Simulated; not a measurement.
# Ni_Mg (+1) in a 72-atom cell of MgH2 (P4_2/mnm)

Wanted: the geometry of Ni_Mg at charge +1 in MgH2 (P4_2/mnm), and the states that it brings. We take a cell of 72 host atoms with 1 Mg taken out and 1 Ni put in.

Program: an electronic-structure code. Level of theory: plane-wave PAW DFT, PBEsol; relaxation and single points of a defect supercell at fixed charge in a uniform background. Results are calculated unless marked as measured.

## (1) Starting point

The cell holds 72 atoms: 23 Mg, 48 H and 1 Ni. Its edges and angles: a = 8.954 Å, b = 8.954 Å, c = 9.023 Å, α = 90.0°, β = 90.0°, γ = 90.0°. It derives from MgH2 (space group P4_2/mnm). Nearest the centre at fractional (0.500, 0.500, 0.667): Ni68 at 0.00 Å, H15 at 1.93 Å, H71 at 1.93 Å, H28 at 1.95 Å, H48 at 1.95 Å, H34 at 1.95 Å, H54 at 1.95 Å, Mg62 at 3.01 Å. The cell carries charge +1.

Screening for the image-charge correction: ε∞ = (4.16, 4.16, 4.21), ε0 = (11.89, 11.89, 8.50), from a response run on this crystal (DFPT, PBEsol) at that run's own cell.

The cell's shortest repeat is 9.0 Å.

The total moment is held at 1 μB.

## (2) Geometry, PBEsol

Random displacements of about 0.05 Å break the site symmetry at the start, so that the relaxation can reach a distorted minimum if there is one. Forces are taken at one point at (¼, ¼, ¼). The cell holds 1 electron fewer than the neutral one, with a uniform background that keeps it neutral on the whole. The electron count is odd, so at least one spin is unpaired; this run locks the moment at 1 μB.

qp1_M1.relax/input.yaml reads:

```yaml
crystal:
  lattice:
    - [8.95437031, 0.0, 0.0]
    - [0.0, 8.95437031, 0.0]
    - [0.0, 0.0, 9.0232221]
  atoms:
    - { symbol: Mg, position: [0.25, 0.25, 0.16666667] }
    - { symbol: Mg, position: [0.0, 0.0, 0.0] }
    - { symbol: H, position: [0.34777188, 0.34777188, 0.0] }
    - { symbol: H, position: [0.40222812, 0.09777188, 0.16666667] }
    - { symbol: H, position: [0.15222812, 0.15222812, 0.0] }
    - { symbol: H, position: [0.09777188, 0.40222812, 0.16666667] }
    - { symbol: Mg, position: [0.25, 0.25, 0.5] }
    - { symbol: Mg, position: [0.0, 0.0, 0.33333333] }
    - { symbol: H, position: [0.34777188, 0.34777188, 0.33333333] }
    - { symbol: H, position: [0.40222812, 0.09777188, 0.5] }
    - { symbol: H, position: [0.15222812, 0.15222812, 0.33333333] }
    - { symbol: H, position: [0.09777188, 0.40222812, 0.5] }
    - { symbol: Mg, position: [0.25, 0.25, 0.83333333] }
    - { symbol: Mg, position: [0.0, 0.0, 0.66666667] }
    - { symbol: H, position: [0.34777188, 0.34777188, 0.66666667] }
    - { symbol: H, position: [0.40222812, 0.09777188, 0.83333333] }
    - { symbol: H, position: [0.15222812, 0.15222812, 0.66666667] }
    - { symbol: H, position: [0.09777188, 0.40222812, 0.83333333] }
    - { symbol: Mg, position: [0.25, 0.75, 0.16666667] }
    - { symbol: Mg, position: [0.0, 0.5, 0.0] }
    - { symbol: H, position: [0.34777188, 0.84777188, 0.0] }
    - { symbol: H, position: [0.40222812, 0.59777188, 0.16666667] }
    - { symbol: H, position: [0.15222812, 0.65222812, 0.0] }
    - { symbol: H, position: [0.09777188, 0.90222812, 0.16666667] }
    - { symbol: Mg, position: [0.25, 0.75, 0.5] }
    - { symbol: Mg, position: [0.0, 0.5, 0.33333333] }
    - { symbol: H, position: [0.34777188, 0.84777188, 0.33333333] }
    - { symbol: H, position: [0.40222812, 0.59777188, 0.5] }
    - { symbol: H, position: [0.15222812, 0.65222812, 0.33333333] }
    - { symbol: H, position: [0.09777188, 0.90222812, 0.5] }
    - { symbol: Mg, position: [0.25, 0.75, 0.83333333] }
    - { symbol: Mg, position: [0.0, 0.5, 0.66666667] }
    - { symbol: H, position: [0.34777188, 0.84777188, 0.66666667] }
    - { symbol: H, position: [0.40222812, 0.59777188, 0.83333333] }
    - { symbol: H, position: [0.15222812, 0.65222812, 0.66666667] }
    - { symbol: H, position: [0.09777188, 0.90222812, 0.83333333] }
    - { symbol: Mg, position: [0.75, 0.25, 0.16666667] }
    - { symbol: Mg, position: [0.5, 0.0, 0.0] }
    - { symbol: H, position: [0.84777188, 0.34777188, 0.0] }
    - { symbol: H, position: [0.90222812, 0.09777188, 0.16666667] }
    - { symbol: H, position: [0.65222812, 0.15222812, 0.0] }
    - { symbol: H, position: [0.59777188, 0.40222812, 0.16666667] }
    - { symbol: Mg, position: [0.75, 0.25, 0.5] }
    - { symbol: Mg, position: [0.5, 0.0, 0.33333333] }
    - { symbol: H, position: [0.84777188, 0.34777188, 0.33333333] }
    - { symbol: H, position: [0.90222812, 0.09777188, 0.5] }
    - { symbol: H, position: [0.65222812, 0.15222812, 0.33333333] }
    - { symbol: H, position: [0.59777188, 0.40222812, 0.5] }
    - { symbol: Mg, position: [0.75, 0.25, 0.83333333] }
    - { symbol: Mg, position: [0.5, 0.0, 0.66666667] }
    - { symbol: H, position: [0.84777188, 0.34777188, 0.66666667] }
    - { symbol: H, position: [0.90222812, 0.09777188, 0.83333333] }
    - { symbol: H, position: [0.65222812, 0.15222812, 0.66666667] }
    - { symbol: H, position: [0.59777188, 0.40222812, 0.83333333] }
    - { symbol: Mg, position: [0.75, 0.75, 0.16666667] }
    - { symbol: Mg, position: [0.5, 0.5, 0.0] }
    - { symbol: H, position: [0.84777188, 0.84777188, 0.0] }
    - { symbol: H, position: [0.90222812, 0.59777188, 0.16666667] }
    - { symbol: H, position: [0.65222812, 0.65222812, 0.0] }
    - { symbol: H, position: [0.59777188, 0.90222812, 0.16666667] }
    - { symbol: Mg, position: [0.75, 0.75, 0.5] }
    - { symbol: Mg, position: [0.5, 0.5, 0.33333333] }
    - { symbol: H, position: [0.84777188, 0.84777188, 0.33333333] }
    - { symbol: H, position: [0.90222812, 0.59777188, 0.5] }
    - { symbol: H, position: [0.65222812, 0.65222812, 0.33333333] }
    - { symbol: H, position: [0.59777188, 0.90222812, 0.5] }
    - { symbol: Mg, position: [0.75, 0.75, 0.83333333] }
    - { symbol: Ni, position: [0.5, 0.5, 0.66666667], spin: 1.0 }
    - { symbol: H, position: [0.84777188, 0.84777188, 0.66666667] }
    - { symbol: H, position: [0.90222812, 0.59777188, 0.83333333] }
    - { symbol: H, position: [0.65222812, 0.65222812, 0.66666667] }
    - { symbol: H, position: [0.59777188, 0.90222812, 0.83333333] }
  host:
    repeats: [2, 2, 3]
    atoms:
      - { symbol: Mg, position: [0.5, 0.5, 0.5] }
      - { symbol: Mg, position: [0.0, 0.0, 0.0] }
      - { symbol: H, position: [0.69554375, 0.69554375, 0.0] }
      - { symbol: H, position: [0.80445625, 0.19554375, 0.5] }
      - { symbol: H, position: [0.30445625, 0.30445625, 0.0] }
      - { symbol: H, position: [0.19554375, 0.80445625, 0.5] }
total_charge: 1
basis:
  ecutwfc: 420
  xc_grid: 2
hamiltonian:
  xc: pbesol
kpoints:
  mp_grid: { grid: [1, 1, 1], shift: [0.25, 0.25, 0.25] }
magnetization:
  spin_polarized: true
  initial_magnetization: 1
  spin_locking: { lock_magnetization: hard }
scf:
  occupations: { method: fixed }
  max_iter: 80
output:
  forces: true
  charged_corrections:
    epsilon: [4.16, 4.16, 4.21]
    static_epsilon: [11.89, 11.89, 8.5]
    defect_position: [0.5, 0.5, 0.666667]
relax:
  f_tol: 0.02
  max_steps: 80
  random_displacement: { amplitude: 0.05, seed: 9597 }
checkpoint:
  write: "../qp1_M1.relax.run"
  compress: false
  write_wavefunctions: true
  write_every: 100000
```

The run is started by

```bash
dft run input.yaml --threads 4 --pin off --max-ram 7536MiB --backend cpu --events-out ev --progress --plain --runs-dir out
```

Numbers of over 12 decimals in the logs are rounded to 6 here.

Log:

```text
[... repeated set-up lines and file paths are left out, and long positions are rounded to six places ...]
Engine: dft, aarch64-unknown-linux-gnu
Pseudopotentials: kind: paw
Pseudopotential: Mg, paw, valence charge 10, recommended cutoff 420 eV (normal), Mg.paw
Pseudopotential: H, paw, valence charge 1, recommended cutoff 420 eV (normal), H.paw
Pseudopotential: Ni, paw, valence charge 18, recommended cutoff 420 eV (normal), Ni.paw
Functional definition: PBEsol
  exchange = pbesol_x
  correlation = pbesol_c
Crystal: 72 atoms, lattice volume = 723.489 Å³
Basis set: ecut = 420 eV, 14111 PW (Γ), exchange–correlation on 120×120×128 points (8 copies of the dense FFT grid, shifted against one another)
Bands: 220, of which v1, the nominal top of the filled ones, is band 148 counted from 1 (147 counted from 0)
Symmetry: 1 space group operations
k-points: 1
Non-local potential: Mg, projectors of the file, l = 0: 3, l = 1: 2, l = 2: 1
Non-local potential: H, projectors of the file, l = 0: 2, l = 1: 1
Non-local potential: Ni, projectors of the file, l = 0: 3, l = 1: 2, l = 2: 3, l = 3: 1
PAW form: soft (Blöchl's): semilocal exchange-correlation on the pseudo side does not see the compensation charge
PAW frozen core: Mg, regenerated for the run's functional, and the local potential with it (the file was generated under x = pbe(κ = 0.804, μ = 0.219515), c = pbe(β = 0.066725))
PAW frozen core: Ni, regenerated for the run's functional, and the local potential with it (the file was generated under x = pbe(κ = 0.804, μ = 0.219515), c = pbe(β = 0.066725))
PAW one-centre angular grid: Mg, 110 points (default); XC on 64 Gauss nodes
PAW one-centre angular grid: H, 110 points (default); XC on 64 Gauss nodes
PAW one-centre angular grid: Ni, 590 points (default); XC on 64 Gauss nodes
Initial density: superposition of atomic densities (chi_scale 0.1, normalization cell, long waves kept (reshape's long-wave potential 0.40 eV rms))
Starting moments: Σ|m| = 1 μB on 1 of 72 sites
Initial wavefunctions: pseudopotential atomic-orbital guess
Functional: x = pbesol(κ = 0.804, μ = 0.123457), c = pbesol(β = 0.046)
SCF iter   1: F=—  HF=-50567.727534 eV  |F-HF|=—  |Δ(HF+E_count)|=         —  Δρ=9.80e-2 (↑9.15e-2 ↓9.80e-2)  dr2=2.79e2  dr2_m=3.83e-1  M=1.000 μB ∫|m|=1.628 μB  β_m=0.30  ethr=3.10e-3  ⟨swp⟩=4.5  Hψ=1230  notcnv=0  defer=136
preconditioner: auto → Resta (q_TF=auto, 2.349 Å⁻¹)  ε∞=2.7  [insulator: Δε(μ)=0.089 eV  Ē_g=10.642 eV  n_scr=170 (ndim 8)  ℏωp=14.0 eV  f_vac=0.000  ε∞_Penn≈2.7]
spin=Collinear: Resta preconditioning applied to the charge; magnetization (m = ρ↑ − ρ↓) channel mixes plain (no charge-response kernel on spin).
SCF iter   2: F=—  HF=-50586.083151 eV  |F-HF|=—  |Δ(HF+E_count)|=    1.84e1  Δρ=9.90e-2 (↑6.60e-2 ↓9.90e-2)  dr2=1.59e2  dr2_m=2.13e0  M=1.000 μB ∫|m|=1.011 μB  β_m=0.24  ethr=3.10e-3  ⟨swp⟩=3.5  Hψ=877  notcnv=0  defer=141
SCF iter   3: F=—  HF=-50555.632616 eV  |F-HF|=—  |Δ(HF+E_count)|=    3.05e1  Δρ=5.91e-2 (↑3.76e-2 ↓5.91e-2)  dr2=5.63e1  dr2_m=1.10e0  M=1.000 μB ∫|m|=1.031 μB  β_m=0.27  ethr=3.10e-3  ⟨swp⟩=4.0  Hψ=872  notcnv=0  defer=139
SCF iter   4: F=—  HF=-50549.238279 eV  |F-HF|=—  |Δ(HF+E_count)|=    6.39e0  Δρ=2.47e-2 (↑2.30e-2 ↓2.47e-2)  dr2=1.36e1  dr2_m=2.63e-1  M=1.000 μB ∫|m|=1.218 μB  β_m=0.48  ethr=3.10e-3  ⟨swp⟩=3.0  Hψ=775  notcnv=0  defer=140
SCF iter   5: F=—  HF=-50550.713829 eV  |F-HF|=—  |Δ(HF+E_count)|=    1.48e0  Δρ=4.70e-2 (↑4.66e-2 ↓4.70e-2)  dr2=5.41e1  dr2_m=1.09e0  M=1.000 μB ∫|m|=1.220 μB  β_m=0.44  ethr=3.10e-3  ⟨swp⟩=4.0  Hψ=720  notcnv=0  defer=138  recentre
SCF iter   6: F=—  HF=-50548.657008 eV  |F-HF|=—  |Δ(HF+E_count)|=    2.06e0  Δρ=3.88e-2 (↑3.09e-2 ↓3.88e-2)  dr2=3.15e1  dr2_m=3.75e-1  M=1.000 μB ∫|m|=1.268 μB  β_m=0.41  ethr=3.10e-3  ⟨swp⟩=2.0  Hψ=464  notcnv=0  defer=137
SCF iter   7: F=—  HF=-50546.679596 eV  |F-HF|=—  |Δ(HF+E_count)|=    1.98e0  Δρ=2.31e-2 (↑1.45e-2 ↓2.31e-2)  dr2=8.87e0  dr2_m=2.31e-1  M=1.000 μB ∫|m|=1.288 μB  β_m=0.50  ethr=3.10e-3  ⟨swp⟩=2.0  Hψ=468  notcnv=0  defer=135
SCF iter   8: F=—  HF=-50546.051812 eV  |F-HF|=—  |Δ(HF+E_count)|=   6.28e-1  Δρ=4.25e-3 (↑2.36e-3 ↓4.25e-3)  dr2=6.00e-2  dr2_m=5.22e-2  M=1.000 μB ∫|m|=1.300 μB  β_m=0.75  ethr=3.01e-3  ⟨swp⟩=2.0  Hψ=487  notcnv=0  defer=135
SCF iter   9: F=—  HF=-50546.079818 eV  |F-HF|=—  |Δ(HF+E_count)|=   2.80e-2  Δρ=4.12e-3 (↑3.22e-3 ↓4.12e-3)  dr2=2.10e-1  dr2_m=1.98e-2  M=1.000 μB ∫|m|=1.329 μB  β_m=0.75  ethr=2.03e-5  ⟨swp⟩=3.0  Hψ=610  notcnv=0  defer=141
SCF iter  10: F=—  HF=-50546.074744 eV  |F-HF|=—  |Δ(HF+E_count)|=   5.07e-3  Δρ=3.01e-3 (↑2.37e-3 ↓3.01e-3)  dr2=1.25e-1  dr2_m=9.90e-3  M=1.000 μB ∫|m|=1.340 μB  β_m=0.68  ethr=2.03e-5  ⟨swp⟩=2.5  Hψ=334  notcnv=0  defer=141
SCF iter  11: F=—  HF=-50546.066201 eV  |F-HF|=—  |Δ(HF+E_count)|=   8.54e-3  Δρ=1.02e-3 (↑1.02e-3 ↓4.77e-4)  dr2=2.00e-3  dr2_m=2.09e-3  M=1.000 μB ∫|m|=1.354 μB  β_m=0.68  ethr=2.03e-5  ⟨swp⟩=2.5  Hψ=381  notcnv=0  defer=141
SCF iter  12: F=—  HF=-50546.066364 eV  |F-HF|=—  |Δ(HF+E_count)|=   1.63e-4  Δρ=7.71e-4 (↑7.71e-4 ↓5.82e-4)  dr2=3.72e-3  dr2_m=1.20e-3  M=1.000 μB ∫|m|=1.360 μB  β_m=0.68  ethr=6.78e-7  ⟨swp⟩=2.0  Hψ=615  notcnv=0  defer=138
SCF iter  13: F=—  HF=-50546.066185 eV  |F-HF|=—  |Δ(HF+E_count)|=   1.80e-4  Δρ=1.01e-4 (↑8.42e-5 ↓1.01e-4)  dr2=3.86e-5  dr2_m=4.21e-5  M=1.000 μB ∫|m|=1.367 μB  β_m=0.72  ethr=6.78e-7  ⟨swp⟩=2.0  Hψ=606  notcnv=0  defer=141
SCF iter  14: F=—  HF=-50546.066205 eV  |F-HF|=—  |Δ(HF+E_count)|=   2.08e-5  Δρ=6.15e-5 (↑3.81e-5 ↓6.15e-5)  dr2=5.90e-6  dr2_m=1.47e-5  M=1.000 μB ∫|m|=1.365 μB  β_m=0.86  ethr=3.39e-9  ⟨swp⟩=2.0  Hψ=1307  notcnv=0
SCF iter  15: F=—  HF=-50546.066213 eV  |F-HF|=—  |Δ(HF+E_count)|=   7.37e-6  Δρ=2.10e-5 (↑1.54e-5 ↓2.10e-5)  dr2=1.81e-6  dr2_m=1.66e-6  M=1.000 μB ∫|m|=1.362 μB  β_m=0.93  ethr=2.00e-9  ⟨swp⟩=3.5  Hψ=1039  notcnv=0
SCF iter  16: F=-50546.066213 eV  HF=-50546.066214 eV  |F-HF|=9.95e-7  |Δ(HF+E_count)|=   8.81e-7  Δρ=1.01e-5 (↑1.01e-5 ↓8.95e-6)  dr2=1.19e-6  dr2_m=2.59e-7  M=1.000 μB ∫|m|=1.361 μB  ethr=6.13e-10  ⟨swp⟩=3.0  Hψ=1037  notcnv=0
SCF 1 converged in 16 iterations: F = -50546.066213 eV  dr2 = 1.19e-6
  greatest PAW one-centre occupation: 1.001 electrons in one spin orbital (limit 2), on the Ni atom at site 67 (counted from 0), in its partial waves of l = 1
relax step   1: F+E_penalty+E_count = -50546.06621259 eV  Δ(F+E_penalty+E_count) = +0.000e0 eV  max|allowed force component| = 1.416e0 eV/Å  Δτ_max = 0.0000 Å  (16 SCF iters, dr2 threshold 1.00e-5 eV, accepted)
[...]
relax step   6: F+E_penalty+E_count = -50548.63747428 eV  Δ(F+E_penalty+E_count) = -2.768e-2 eV  max|allowed force component| = 6.691e-2 eV/Å  Δτ_max = 0.0438 Å  (9 SCF iters, accepted)
relax step   7: F+E_penalty+E_count = -50548.61548750 eV  Δ(F+E_penalty+E_count) = +2.199e-2 eV  max|allowed force component| = 1.825e-1 eV/Å  Δτ_max = 0.1000 Å  (8 SCF iters, dr2 threshold 7.03e-7 eV, rejected (line search))
relax step   8: F+E_penalty+E_count = -50548.64584009 eV  Δ(F+E_penalty+E_count) = -8.366e-3 eV  max|allowed force component| = 7.083e-2 eV/Å  Δτ_max = 0.0500 Å  (8 SCF iters, accepted)
relax step   9: F+E_penalty+E_count = -50548.63184610 eV  Δ(F+E_penalty+E_count) = +1.399e-2 eV  max|allowed force component| = 2.255e-1 eV/Å  Δτ_max = 0.0499 Å  (7 SCF iters, dr2 threshold 1.49e-6 eV, rejected (line search))
SCF iter   1: F=—  HF=-50548.654920 eV  |F-HF|=—  |Δ(HF+E_count)|=         —  Δρ=1.62e-3 (↑1.62e-3 ↓1.08e-3)  dr2=2.82e-2  dr2_m=3.30e-3  M=1.000 μB ∫|m|=1.117 μB  β_m=0.30  ethr=9.58e-5  ⟨swp⟩=5.0  Hψ=675  notcnv=0  defer=141
SCF iter   2: F=—  HF=-50548.651711 eV  |F-HF|=—  |Δ(HF+E_count)|=   3.21e-3  Δρ=1.12e-3 (↑1.12e-3 ↓7.77e-4)  dr2=1.40e-2  dr2_m=1.65e-3  M=1.000 μB ∫|m|=1.118 μB  β_m=0.64  ethr=9.57e-6  ⟨swp⟩=2.0  Hψ=459  notcnv=0  defer=141
SCF iter   3: F=—  HF=-50548.651382 eV  |F-HF|=—  |Δ(HF+E_count)|=   3.29e-4  Δρ=1.16e-3 (↑8.92e-4 ↓1.16e-3)  dr2=2.25e-2  dr2_m=1.91e-4  M=1.000 μB ∫|m|=1.116 μB  β_m=0.42  ethr=4.76e-6  ⟨swp⟩=3.0  Hψ=610  notcnv=0  defer=141
SCF iter   4: F=—  HF=-50548.648865 eV  |F-HF|=—  |Δ(HF+E_count)|=   2.52e-3  Δρ=1.04e-4 (↑8.84e-5 ↓1.04e-4)  dr2=2.38e-4  dr2_m=6.77e-6  M=1.000 μB ∫|m|=1.117 μB  β_m=0.58  ethr=4.76e-6  ⟨swp⟩=3.0  Hψ=610  notcnv=0  defer=141
SCF iter   5: F=—  HF=-50548.648823 eV  |F-HF|=—  |Δ(HF+E_count)|=   4.22e-5  Δρ=2.95e-5 (↑2.95e-5 ↓2.12e-5)  dr2=1.54e-5  dr2_m=1.32e-6  M=1.000 μB ∫|m|=1.117 μB  β_m=0.74  ethr=8.08e-8  ⟨swp⟩=2.0  Hψ=498  notcnv=0  defer=132
SCF iter   6: F=—  HF=-50548.648858 eV  |F-HF|=—  |Δ(HF+E_count)|=   3.44e-5  Δρ=9.22e-6 (↑7.85e-6 ↓9.22e-6)  dr2=1.17e-6  dr2_m=5.49e-8  M=1.000 μB ∫|m|=1.117 μB  β_m=0.82  ethr=5.20e-9  ⟨swp⟩=2.0  Hψ=507  notcnv=0  defer=132
SCF iter   7: F=-50548.648858 eV  HF=-50548.648858 eV  |F-HF|=1.78e-9  |Δ(HF+E_count)|=   2.84e-7  Δρ=1.82e-6 (↑1.30e-6 ↓1.82e-6)  dr2=6.11e-8  dr2_m=1.82e-9  M=1.000 μB ∫|m|=1.117 μB  ethr=3.39e-11  ⟨swp⟩=3.0  Hψ=1223  notcnv=0
SCF 10 converged in 7 iterations: F = -50548.648858 eV  dr2 = 6.11e-8
relax step  10: F+E_penalty+E_count = -50548.64885783 eV  Δ(F+E_penalty+E_count) = -3.018e-3 eV  max|allowed force component| = 1.494e-2 eV/Å  Δτ_max = 0.0155 Å  (7 SCF iters, accepted)
NSCF: frozen V_eff on 1 k-points
the band table was solved once a step of the walk had ended and its energy, with any forces and stress, was formed, with the checks that follow a solve (2103 applications of the Hamiltonian). They found nothing against the state; [...]
SCF converged after 7 iterations
Stability checked in part: among states of this total moment the steps that led to this state did not find it unstable. No probe was made; neither looks for a lower state of another moment (fixed_total_moment; see scf.lower_state_search)
Magnetization: 1.0000 μB (148.0000 up, 147.0000 down)
Absolute magnetization: 1.1167 μB (∫|ρ↑−ρ↓|, with the PAW one-centre terms)
Spin contamination: 0.0035 ħ² per cell (⟨S²⟩ above its minimum at these occupations)
Per-site moments (μB) at R_I (Å): [(1.569340426307043e-5, 0.795239), (9.044488141052977e-5, 0.798844), (-0.00033226, 0.782797), [... 69 left out ...]
Free energy (F): -50548.648858 eV
Harris-Foulkes:  -50548.648858 eV  (|F-HF|=1.78e-9)
Internal energy: -50548.648858 eV  (E = F + TS)
E sigma→0 (E₀):  -50548.648858 eV
Fermi energy:    3.693591 (↑ 3.693591, ↓ 1.973989) eV
--- Per-component energies (eV) ---
  E_band       = -9128.183716
  E_kinetic    = 2672.602460
  E_local      = -45170.644544  (includes V_loc(G=0)·N_el)
  E_nonlocal   = 2898.243814
  E_hartree    = 16569.609933
  E_xc         = -1165.909368
  E_vxc        = -1514.804092  (∫ρ·V_xc dr)
  E_paw        = -8077.142730  (= ΣΔE_a)
  E_vpaw       = -1152.729401  (= ΣTr[D̂ρ^β])
  E_aug_tail   = -0.059142  (compensation charges beyond the density's cutoff)
  E_ewald      = -18276.900401
  E_core_change = 1.551121  (= ΣΔE_core)
  E_smearing   = -0.000000  (= −TS)
  E_closure    = -0.000000  (closes the sum)
  E_deformation_potential = 10.218182  (in the stress; not in F)
  Σ components = -50548.648858   (vs F -50548.648858, Δ=0.00e0)
--- Forces (eV/Å), atoms counted from 1 ---
  atom   1  Mg    -0.00178118    -0.00050845     0.00152393
  atom   2  Mg    -0.00014124    -0.00022214    -0.00356559
  [... 12 atoms left out ...]
  atom  15  H      0.00695755     0.00759928     0.00070972
  [... 12 atoms left out ...]
  atom  28  H     -0.00858859     0.00806572    -0.00596195
  [... 5 atoms left out ...]
  atom  34  H     -0.00636311     0.00632592     0.00061092
  [... 13 atoms left out ...]
  atom  48  H      0.00338517    -0.00209256    -0.00150421
  [... 4 atoms left out ...]
  atom  53  H     -0.00071981     0.00230382     0.00345981
  atom  54  H      0.00591133    -0.00727807     0.00668248
  [... 1 atom left out ...]
  atom  56  Mg    -0.00258090     0.00122925     0.00633842
  [... 5 atoms left out ...]
  atom  62  Mg     0.00368368    -0.00271371     0.00438383
  [... 5 atoms left out ...]
  atom  68  Ni     0.00599567    -0.00518435    -0.00475499
  [... 2 atoms left out ...]
  atom  71  H     -0.00697339    -0.00724392     0.00147800
  [... 1 atom left out ...]
  max |Σ_I F_I| component: 2.47e-5 eV/Å
--- Charged-cell corrections in eV (Makov–Payne, q = +1.000 e, ε = [11.890, 11.890, 8.500]) ---
  F (periodic)     = -50548.648858  (uncorrected; the corrections below are reported, never added to it)
  E_corr1          = +0.211756  (monopole, q²α_M/2ε̄L, of the cell on which ε is isotropic)
  F Makov-Payne    = -50548.437102  (F + E_corr1; no measured alignment; for a localised charge, not one spread in a band: unchecked)
  no potential alignment in this run, which stands beside a crystal: run the host's input off dft write-host-input, and read the two finished runs by dft place-levels (neither reads a slab, a wire or a sheet, whose cell leaves a vacuum)
--- Band table (eV) ---
  k-point 0 ↑: bands = ["-100.4149", "-71.4666", "-71.4656", "-71.3478", [... 212 left out ...] "13.0307", "13.0509", "13.0811", "13.1295"]
  k-point 0 ↓: bands = ["-99.8057", "-71.4621", "-71.4610", "-71.3470", [... 212 left out ...] "13.0508", "13.0707", "13.1022", "13.1559"]
--- Relaxed structure (10 steps of the walk, 7 accepted, 0 SCFs on fresh bases) ---
  F+E_penalty+E_count = -50548.64885783 eV   max|allowed force component| = 1.494e-2 eV/Å
  atoms:
    - { symbol: Mg, position: [0.250504, 0.250079, 0.166544] }
    - { symbol: Mg, position: [0.002796, -0.003635, 0.000948] }
    [... 12 atoms left out ...]
    - { symbol: H, position: [0.376644, 0.378043, 0.666347] }
    [... 12 atoms left out ...]
    - { symbol: H, position: [0.413798, 0.587194, 0.545646] }
    [... 5 atoms left out ...]
    - { symbol: H, position: [0.409930, 0.589712, 0.803469] }
    [... 13 atoms left out ...]
    - { symbol: H, position: [0.589554, 0.408991, 0.530013] }
    [... 4 atoms left out ...]
    - { symbol: H, position: [0.659430, 0.142443, 0.666937] }
    - { symbol: H, position: [0.585898, 0.411599, 0.787697] }
    [... 1 atom left out ...]
    - { symbol: Mg, position: [0.493627, 0.505654, -0.006132] }
    [... 5 atoms left out ...]
    - { symbol: Mg, position: [0.505973, 0.493005, 0.339163] }
    [... 5 atoms left out ...]
    - { symbol: Ni, position: [0.499721, 0.499430, 0.666751] }
    [... 2 atoms left out ...]
    - { symbol: H, position: [0.622788, 0.620815, 0.667068] }
    [... 1 atom left out ...]
```

Elapsed: 3.8 min, on 4 threads of Arm Neoverse N1, shared host; peak memory 1.9 GiB; 15 min of CPU time.

[end of part 1 of 2]

[Logs are printed without paths, hosts, clocks, repeated set-up lines and the standing remarks that a program may print on its own settings, such as how far it seeks lower states.]

[Hosts, paths, dates, database ids (printed as entryN), source tags and the programs' standing remarks are cut or masked in the printed files.]

[A defect's name tells the site on which it was built; relaxed atoms can leave that site.]

[For some hosts the program warned that the k-mesh of the response run may be too coarse for force constants and the static dielectric constant; such warnings are not shown here.]
